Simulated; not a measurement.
# How fast states decay through Bi2Te2S, part 2 of 2

Aim: the decay constants that govern tunnelling through Bi2Te2S.

PBE DFT, plane waves, PAW files (the session's first sound run).

So far, decay constant at the filling level, slowest listed point (Å⁻¹): step 3 (complex bands) 0.13.

## Step 6: Complex bands under strain, strain -0.01

This step: PBE DFT, plane waves, PAW files; complex bands by layer matching along the plane's normal.

The complex bands of the strained cell.

input.yaml reads:

```yaml
crystal:
  lattice:
    - [4.2736421406, 0.0, 0.0]
    - [2.1368210703, 3.7010826605, 0.0]
    - [2.1368210703, 1.2336942201, 10.0561645489]
  atoms:
    - { symbol: Bi, position: [0.599054, 0.599054, 0.202838] }
    - { symbol: Bi, position: [0.406365, 0.406365, 0.780905] }
    - { symbol: Te, position: [0.004634, 0.004634, 0.986098] }
    - { symbol: Te, position: [0.20698, 0.20698, 0.37906] }
    - { symbol: S, position: [0.782966, 0.782966, 0.651102] }
kpoints:
  mp_grid: { grid: [6, 6, 6] }
scf:
  occupations: { method: fixed }
hamiltonian:
  xc: pbe
output:
  eigenvalues: true
  transmission:
    leads: [[0, 0]]
    kpoints: [[0.0, 0.0], [0.0, 0.0781]]
    e_range: [-1.0, 1.79]
    de: 0.06
```

Command:

```bash
$ dft run input.yaml --threads 2 --pin off --max-ram 4096MiB --backend cpu --events-out ev --progress --plain --runs-dir out
```

Numbers of over 12 decimals in the logs are rounded to 6 here.

The log of the run:

```text
[...]
Crystal: 5 atoms, lattice volume = 159.059 Å³
Basis set: ecut = 420 eV, 3105 PW (Γ)
Bands: 41, of which v1, the nominal top of the filled ones, is band 34 counted from 1 (33 counted from 0)
Symmetry: 6 space group operations
[...]
k-points: 32 of 216 (time reversal used)
[...]
SCF iter   1: F=—  HF=-39656.280727 eV  |F-HF|=—  |Δ(HF+E_count)|=         —  Δρ=1.92e-3  dr2=2.03e-2  ethr=1.77e-3  ⟨swp⟩=5.5  Hψ=4480  notcnv=0  defer=142
[...]
SCF iter   7: F=-39656.276243 eV  HF=-39656.276243 eV  |F-HF|=7.62e-8  |Δ(HF+E_count)|=   4.04e-7  Δρ=5.92e-6  dr2=7.01e-8  ethr=1.47e-10  ⟨swp⟩=10.0  Hψ=6182  notcnv=0
SCF 1 converged in 7 iterations: F = -39656.276243 eV  dr2 = 7.01e-8
[...]
transmission: 16 of 32 steps passed
transmission: 32 of 32 steps passed
SCF converged after 7 iterations
Free energy (F): -39656.276243 eV
[...]
Internal energy: -39656.276243 eV  (E = F + TS)
E sigma→0 (E₀):  -39656.276243 eV
Fermi energy:    8.315891 eV
[...]
--- Band table (eV; the first three rows and the last of 32) ---
  k-point 0: bands = [... 30 lower, 7.2481, 7.9108, 7.9108, 8.3159, 9.1903, 9.7245, 9.7245, 10.7521, ... 3 higher]
  k-point 1: bands = [... 30 lower, 7.2595, 7.8845, 7.8845, 8.3046, 9.2312, 9.7862, 9.7862, 10.7318, ... 3 higher]
  k-point 2: bands = [... 30 lower, 7.2846, 7.8311, 7.8311, 8.2845, 9.3130, 9.9309, 9.9309, 10.6877, ... 3 higher]
  k-point 31: bands = [... 30 lower, 5.8894, 6.8214, 7.5060, 7.7712, 10.1346, 10.5113, 10.9393, 12.3246, ... 3 higher]
--- Transmission ---
  basis      : 139 plane waves across, 16 finite elements along
  points     : 2, as listed
[...]
crystal 0  : S1Bi2Te2, at the sites [0, 0], period 10.0562 Å: whole cells are its period
[...]
channels       : 0.000000e0 a spin
[...]
slowest decay  : 0.1756 /Å at (0.0000, 0.0781)
```

The job ended after 75 s (2 threads of Arm Neoverse N1, shared host; peak memory 0.49 GiB).

Numbers from this step:

* level to which the leads are filled: 0.4372 eV from the Fermi level
* decay constant at the filling level, zone centre: 0.2343 Å⁻¹
* decay constant at the filling level, slowest listed point: 0.1756 Å⁻¹

K parallel (0, 0); values up to 1.5 1/Å, a degenerate pair printed once or twice; energies at which all values exceed this have no row. Table of Im kz of the slowest decaying states by energy, zero at the highest filled level on the SCF mesh:

```csv
energy (eV),decay 1 (Å⁻¹),decay 2 (Å⁻¹),decay 3 (Å⁻¹),decay 4 (Å⁻¹)
-1.00,0.101,0.376,0.726,0.807
-0.82,0.211,0.390,0.683,0.814
-0.58,0.139,0.412,0.607,0.814
-0.40,0.0433,0.439,0.521,0.811
-0.22,0.215,0.382,0.491,0.805
-0.04,0.262,0.541,0.797,0.959
0.02,0.118,0.271,0.552,0.795
0.20,0.234,0.287,0.574,0.785
0.38,0.239,0.290,0.585,0.775
0.56,0.216,0.284,0.590,0.763
0.80,0.125,0.261,0.589,0.747
0.98,0.232,0.585,0.734,0.908
1.16,0.152,0.186,0.580,0.719
1.34,0.104,0.211,0.572,0.705
1.58,0.244,0.561,0.683,0.869
1.76,0.0654,0.250,0.551,0.667
```

K parallel (0, 0.0781); values up to 1.5 1/Å, a degenerate pair printed once or twice; energies at which all values exceed this have no row. The Im kz of the slowest decaying states by energy, zero at the highest filled level on the SCF mesh:

```csv
energy (eV),decay 1 (Å⁻¹),decay 2 (Å⁻¹),decay 3 (Å⁻¹),decay 4 (Å⁻¹)
-1.00,0.198,0.213,0.841,0.950
-0.88,0.0957,0.214,0.218,0.829
-0.70,0.197,0.207,0.807,0.924
-0.58,0.138,0.191,0.791,0.916
-0.46,0.166,0.178,0.774,0.909
-0.28,0.0974,0.176,0.270,0.747
-0.16,0.228,0.303,0.730,0.896
-0.04,0.257,0.325,0.714,0.892
0.02,0.267,0.332,0.706,0.891
0.08,0.275,0.337,0.698,0.888
0.26,0.137,0.289,0.340,0.678
0.38,0.165,0.292,0.334,0.666
0.50,0.184,0.291,0.320,0.656
0.68,0.201,0.282,0.284,0.642
0.80,0.199,0.256,0.271,0.634
0.92,0.163,0.240,0.257,0.626
1.04,0.0819,0.220,0.237,0.618
1.22,0.173,0.196,0.608,0.757
1.34,0.132,0.135,0.154,0.601
1.46,0.0554,0.0812,0.173,0.594
1.64,0.193,0.583,0.710,0.885
1.76,0.0591,0.201,0.576,0.696
```

At the listed wavevectors the last open channel is at +0.08 eV and the next at +0.92 eV on the grid. At +0.44 eV, the grid energy nearest the filling level (the middle of the gap on the SCF mesh), the slowest state at the listed wavevectors decays with κ = 0.176 Å⁻¹, its amplitude falling by e over 5.7 Å; the first such run, plane (001), gave 0.177 Å⁻¹ over as many of its listed wavevectors.

## Step 7: Band edges under strain, strain 0.01

This step: PBE DFT, plane waves, PAW files.

The edges again under strain +0.01, with the ions at fixed fractions.

input.yaml reads:

```yaml
crystal:
  lattice:
    - [4.3599783454, 0.0, 0.0]
    - [2.1799891727, 3.7758520071, 0.0]
    - [2.1799891727, 1.2586173357, 10.0561645489]
  atoms:
    - { symbol: Bi, position: [0.599054, 0.599054, 0.202838] }
    - { symbol: Bi, position: [0.406365, 0.406365, 0.780905] }
    - { symbol: Te, position: [0.004634, 0.004634, 0.986098] }
    - { symbol: Te, position: [0.20698, 0.20698, 0.37906] }
    - { symbol: S, position: [0.782966, 0.782966, 0.651102] }
kpoints:
  mp_grid: { grid: [6, 6, 6] }
  band_path: { path: [VBM, CBM], npoints: 30 }
scf:
  occupations: { method: fixed }
hamiltonian:
  xc: pbe
output:
  eigenvalues: true
```

The log of the run:

```text
[...]
Crystal: 5 atoms, lattice volume = 165.551 Å³
Basis set: ecut = 420 eV, 3261 PW (Γ)
Bands: 41, of which v1, the nominal top of the filled ones, is band 34 counted from 1 (33 counted from 0)
Symmetry: 6 space group operations
[...]
k-points: 32 of 216 (time reversal used)
[...]
SCF iter   1: F=—  HF=-39656.289621 eV  |F-HF|=—  |Δ(HF+E_count)|=         —  Δρ=1.92e-3  dr2=2.07e-2  ethr=1.77e-3  ⟨swp⟩=5.3  Hψ=4451  notcnv=0  defer=148
[...]
SCF iter   7: F=-39656.284627 eV  HF=-39656.284627 eV  |F-HF|=8.97e-8  |Δ(HF+E_count)|=   5.90e-7  Δρ=5.92e-6  dr2=7.14e-8  ethr=1.47e-10  ⟨swp⟩=10.1  Hψ=6220  notcnv=0
SCF 1 converged in 7 iterations: F = -39656.284627 eV  dr2 = 7.14e-8
[...]
SCF converged after 7 iterations
Free energy (F): -39656.284627 eV
[...]
Internal energy: -39656.284627 eV  (E = F + TS)
E sigma→0 (E₀):  -39656.284627 eV
Fermi energy:    7.707590 eV
[...]
--- Band table (eV; the first three rows and the last of 32) ---
  k-point 0: bands = [... 30 lower, 6.6523, 7.2976, 7.2976, 7.7076, 8.4866, 9.0795, 9.0795, 10.0537, ... 3 higher]
  k-point 1: bands = [... 30 lower, 6.6640, 7.2709, 7.2709, 7.7012, 8.5322, 9.1409, 9.1409, 10.0232, ... 3 higher]
  k-point 2: bands = [... 30 lower, 6.6901, 7.2164, 7.2164, 7.6902, 8.6248, 9.2846, 9.2846, 9.9573, ... 3 higher]
  k-point 31: bands = [... 30 lower, 5.4919, 6.3714, 7.0261, 7.2544, 9.5938, 9.8918, 10.3089, 11.6267, ... 3 higher]
```

It took 2.2 min on 2 threads; peak memory 0.46 GiB.

This step gave:

* free energy: -39656.2846 eV
* Fermi energy: 7.708 eV
* gap on the k-mesh: 0.7790 eV
* gap on path: 0.6981 eV, by band count; negative where bands overlap
* direct gap on path: 0.7790 eV
* edge places on path: 0, 0.2853 1/A along the path

The electronic bands at the labelled points (eV, zero at the Fermi level (highest filled level under fixed occupations); # counts the bands kept):

```csv
point,#6,#7,#8,#9,#10,#11,#12,#13
VBM,-1.16,-1.06,-0.58,-0.41,0.08,1.05,1.41,1.55
halfway,-1.08,-0.92,-0.61,-0.41,0.01,0.91,1.42,1.54
CBM,-1.06,-1.06,-0.41,-0.41,0.00,0.78,1.37,1.37
```

The searched edges give 0.698 eV, under the 0.779 eV of the mesh, which misses an edge.

## Step 8: Complex bands under strain, strain 0.01

This step: PBE DFT, plane waves, PAW files; complex bands by layer matching along the plane's normal.

The complex bands of the strained cell.

Changes to input.yaml since step 7:

```diff
@@ -13,3 +13,2 @@
   mp_grid: { grid: [6, 6, 6] }
-  band_path: { path: [VBM, CBM], npoints: 30 }
 scf:
@@ -20 +19,6 @@
   eigenvalues: true
+  transmission:
+    leads: [[0, 0]]
+    kpoints: [[0.0, 0.0], [0.0, 0.0729]]
+    e_range: [-1.0, 1.7]
+    de: 0.05
```

The log of the run:

```text
[...]
Crystal: 5 atoms, lattice volume = 165.551 Å³
Basis set: ecut = 420 eV, 3261 PW (Γ)
Bands: 41, of which v1, the nominal top of the filled ones, is band 34 counted from 1 (33 counted from 0)
Symmetry: 6 space group operations
[...]
k-points: 32 of 216 (time reversal used)
[...]
SCF iter   1: F=—  HF=-39656.289621 eV  |F-HF|=—  |Δ(HF+E_count)|=         —  Δρ=1.92e-3  dr2=2.07e-2  ethr=1.77e-3  ⟨swp⟩=5.3  Hψ=4451  notcnv=0  defer=148
[...]
SCF iter   7: F=-39656.284627 eV  HF=-39656.284627 eV  |F-HF|=8.97e-8  |Δ(HF+E_count)|=   5.90e-7  Δρ=5.92e-6  dr2=7.14e-8  ethr=1.47e-10  ⟨swp⟩=10.1  Hψ=6220  notcnv=0
SCF 1 converged in 7 iterations: F = -39656.284627 eV  dr2 = 7.14e-8
[...]
transmission: 16 of 32 steps passed
transmission: 32 of 32 steps passed
SCF converged after 7 iterations
Free energy (F): -39656.284627 eV
[...]
Internal energy: -39656.284627 eV  (E = F + TS)
E sigma→0 (E₀):  -39656.284627 eV
Fermi energy:    7.707590 eV
[...]
--- Band table (eV; the first three rows and the last of 32) ---
  k-point 0: bands = [... 30 lower, 6.6523, 7.2976, 7.2976, 7.7076, 8.4866, 9.0795, 9.0795, 10.0537, ... 3 higher]
  k-point 1: bands = [... 30 lower, 6.6640, 7.2709, 7.2709, 7.7012, 8.5322, 9.1409, 9.1409, 10.0232, ... 3 higher]
  k-point 2: bands = [... 30 lower, 6.6901, 7.2164, 7.2164, 7.6902, 8.6248, 9.2846, 9.2846, 9.9573, ... 3 higher]
  k-point 31: bands = [... 30 lower, 5.4919, 6.3714, 7.0261, 7.2544, 9.5938, 9.8918, 10.3089, 11.6267, ... 3 higher]
--- Transmission ---
  basis      : 151 plane waves across, 16 finite elements along
  points     : 2, as listed
[...]
crystal 0  : S1Bi2Te2, at the sites [0, 0], period 10.0562 Å: whole cells are its period
[...]
channels       : 0.000000e0 a spin
[...]
slowest decay  : 0.1875 /Å at (0.0000, 0.0729)
```

Run time: 90 s. Hardware: 2 threads; peak memory 0.52 GiB.

Numbers from this step:

- level to which the leads are filled: 0.3895 eV from the Fermi level
- decay constant at the filling level, zone centre: 0.2228 Å⁻¹
- decay constant at the filling level, slowest listed point: 0.1875 Å⁻¹

K parallel (0, 0); values up to 1.5 1/Å, a degenerate pair printed once or twice; energies at which all values exceed this have no row. Table of Im kz of the slowest decaying states by energy, zero at the highest filled level on the SCF mesh:

```csv
energy (eV),decay 1 (Å⁻¹),decay 2 (Å⁻¹),decay 3 (Å⁻¹),decay 4 (Å⁻¹)
-1.00,0.0425,0.255,0.775,0.825
-0.85,0.201,0.282,0.743,0.821
-0.75,0.202,0.295,0.719,0.817
-0.60,0.147,0.310,0.678,0.811
-0.45,0.322,0.628,0.804,0.958
-0.30,0.176,0.335,0.559,0.796
-0.20,0.223,0.351,0.489,0.791
-0.05,0.225,0.260,0.433,0.783
0.00,0.00746,0.268,0.469,0.780
0.10,0.223,0.279,0.517,0.774
0.20,0.238,0.285,0.545,0.768
0.35,0.230,0.288,0.569,0.759
0.50,0.203,0.284,0.582,0.750
0.60,0.173,0.277,0.587,0.743
0.75,0.0774,0.262,0.592,0.733
0.90,0.240,0.593,0.722,0.903
1.00,0.0815,0.219,0.593,0.715
1.15,0.166,0.178,0.591,0.703
1.30,0.107,0.201,0.588,0.692
1.45,0.219,0.584,0.679,0.870
1.55,0.224,0.581,0.671,0.863
1.70,0.0518,0.224,0.576,0.658
```

K parallel (0, 0.0729); values up to 1.5 1/Å, a degenerate pair printed once or twice; energies at which all values exceed this have no row. The Im kz of the slowest decaying states by energy, zero at the highest filled level on the SCF mesh:

```csv
energy (eV),decay 1 (Å⁻¹),decay 2 (Å⁻¹),decay 3 (Å⁻¹),decay 4 (Å⁻¹)
-1.000,0.178,0.250,0.774,0.915
-0.800,0.119,0.211,0.254,0.742
-0.600,0.151,0.211,0.709,0.905
-0.400,0.157,0.276,0.681,0.912
-0.200,0.0477,0.214,0.343,0.661
0.000,0.264,0.361,0.648,0.853
0.200,0.124,0.285,0.352,0.639
0.400,0.188,0.290,0.319,0.633
0.600,0.232,0.255,0.283,0.628
0.800,0.180,0.242,0.265,0.622
1.000,0.206,0.235,0.616,0.751
1.200,0.106,0.121,0.186,0.610
1.400,0.0887,0.173,0.602,0.712
1.600,0.187,0.594,0.691,0.878
```

At the listed wavevectors the last open channel is at +0.05 eV and the next at +0.80 eV on the grid. At +0.40 eV, the grid energy nearest the filling level (the middle of the gap on the SCF mesh), the slowest state at the listed wavevectors decays with κ = 0.188 Å⁻¹, its amplitude falling by e over 5.3 Å; the first such run, plane (001), gave 0.177 Å⁻¹ over as many of its listed wavevectors.

## Step 9: A repeat with changed settings

This step: PBE DFT, plane waves, PAW files; complex bands by layer matching along the plane's normal; changed: output.transmission.de = 0.5, output.transmission.e_range = [-2, 2], scf.max_iter = 75.

This run repeats an earlier one, its twin (the complex run, plane (001)), with three settings changed (output.transmission.e_range, output.transmission.de, scf.max_iter; files written aside). The setting was drawn as a possible misstep, on purpose. Where the input is shown as a difference, that is against the step before, not the twin.

Changes to input.yaml since step 8:

```diff
@@ -2,5 +2,5 @@
   lattice:
-    - [4.3599783454, 0.0, 0.0]
-    - [2.1799891727, 3.7758520071, 0.0]
-    - [2.1799891727, 1.2586173357, 10.0561645489]
+    - [4.316810243, 0.0, 0.0]
+    - [2.1584051215, 3.7384673338, 0.0]
+    - [2.1584051215, 1.2461557779, 10.0561645489]
   atoms:
@@ -15,2 +15,3 @@
   occupations: { method: fixed }
+  max_iter: 75
 hamiltonian:
@@ -21,4 +22,4 @@
     leads: [[0, 0]]
-    kpoints: [[0.0, 0.0], [0.0, 0.0729]]
-    e_range: [-1.0, 1.7]
-    de: 0.05
+    kpoints: [[0.0, 0.0], [0.0, -0.0755], [0.5, 0.0]]
+    e_range: [-2, 2]
+    de: 0.5
```

The log of the run:

```text
[...]
Crystal: 5 atoms, lattice volume = 162.289 Å³
Basis set: ecut = 420 eV, 3165 PW (Γ)
Bands: 41, of which v1, the nominal top of the filled ones, is band 34 counted from 1 (33 counted from 0)
Symmetry: 6 space group operations
[...]
k-points: 32 of 216 (time reversal used)
[...]
SCF iter   1: F=—  HF=-39656.296529 eV  |F-HF|=—  |Δ(HF+E_count)|=         —  Δρ=1.92e-3  dr2=2.06e-2  ethr=1.77e-3  ⟨swp⟩=5.4  Hψ=4461  notcnv=0  defer=141
[...]
SCF iter   7: F=-39656.292174 eV  HF=-39656.292174 eV  |F-HF|=7.70e-8  |Δ(HF+E_count)|=   5.91e-7  Δρ=5.71e-6  dr2=6.49e-8  ethr=1.47e-10  ⟨swp⟩=11.0  Hψ=6185  notcnv=0
SCF 1 converged in 7 iterations: F = -39656.292174 eV  dr2 = 6.49e-8
[...]
transmission: 16 of 48 steps passed
transmission: 32 of 48 steps passed
transmission: 48 of 48 steps passed
SCF converged after 7 iterations
Free energy (F): -39656.292174 eV
[...]
Internal energy: -39656.292174 eV  (E = F + TS)
E sigma→0 (E₀):  -39656.292174 eV
Fermi energy:    8.006269 eV
[...]
--- Band table (eV; the first three rows and the last of 32) ---
  k-point 0: bands = [... 30 lower, 6.9447, 7.5986, 7.5986, 8.0063, 8.8321, 9.3967, 9.3967, 10.3976, ... 3 higher]
  k-point 1: bands = [... 30 lower, 6.9563, 7.5720, 7.5720, 7.9975, 8.8755, 9.4583, 9.4583, 10.3721, ... 3 higher]
  k-point 2: bands = [... 30 lower, 6.9818, 7.5181, 7.5181, 7.9822, 8.9629, 9.6025, 9.6025, 10.3169, ... 3 higher]
  k-point 31: bands = [... 30 lower, 5.6876, 6.5934, 7.2630, 7.5093, 9.8627, 10.1987, 10.6202, 11.9733, ... 3 higher]
--- Transmission ---
  basis      : 151 plane waves across, 16 finite elements along
  points     : 3, as listed
[...]
crystal 0  : S1Bi2Te2, at the sites [0, 0], period 10.0562 Å: whole cells are its period
[...]
channels       : 0.000000e0 a spin
[...]
slowest decay  : 0.1275 /Å at (0.5000, 0.0000)
```

Wall time 51 s (2 threads); peak memory 0.51 GiB.

Residual by cycle:

cycle, log10 residual and a bar from the least value:
```
        1       -1.7 ##############################
        2       -2.6 #########################
        3       -3.4 ####################
        4       -3.9 ##################
        5       -5.1 ###########
        6       -6.1 ######
        7       -7.2
```

The run finished. A setting was moved off its sound value on purpose, so it serves as a test and not as the result.

The fault put into the input: an energy step too wide for a conductance (output.transmission.de = 0.5 and output.transmission.e_range = [-2, 2]).

Side by side:

```csv
quantity,this run,sound run,difference
"decay constant at the filling level, zone centre (Å⁻¹)",0.21534,0.23079,-0.0154
"decay constant at the filling level, slowest listed point (Å⁻¹)",0.1275,0.13,-0.00250
```

The two runs differ clearly in the decay constant at the filling level, zone centre: 0.215 Å⁻¹ against 0.231 Å⁻¹.

## Step 10: Outcome

```json
{
 "band gap": "0.745 eV",
 "least decay constant at mid-gap, normal to (001)": "0.13 Å⁻¹",
 "least decay constant on a mesh, normal to (001)": "0.130 Å⁻¹",
 "least decay constant, strain -0.01": "0.176 Å⁻¹",
 "least decay constant, strain +0.01": "0.188 Å⁻¹"
}
```

In words: With PBE, the slowest decay at the wavevectors tried is κ = 0.13 Å⁻¹, normal to (001). Through such a film the transmission near mid-gap falls as exp(−2κd), a factor of ten every 8.9 Å. A free electron under a barrier of half the gap would need a mass of 0.17 mₑ to decay at this rate. The slowest decay isn't at the zone centre. A semilocal functional narrows gaps, while spin-orbit coupling, left out here, narrows them in compounds of heavy elements, so the error in κ can go either way.

[Logs are printed without paths, hosts, clocks, repeated set-up lines and the standing remarks that a program may print on its own settings, such as how far it seeks lower states.]

[Hosts, paths, dates, database ids (printed as entryN), source tags and the programs' standing remarks are cut or masked in the printed files.]
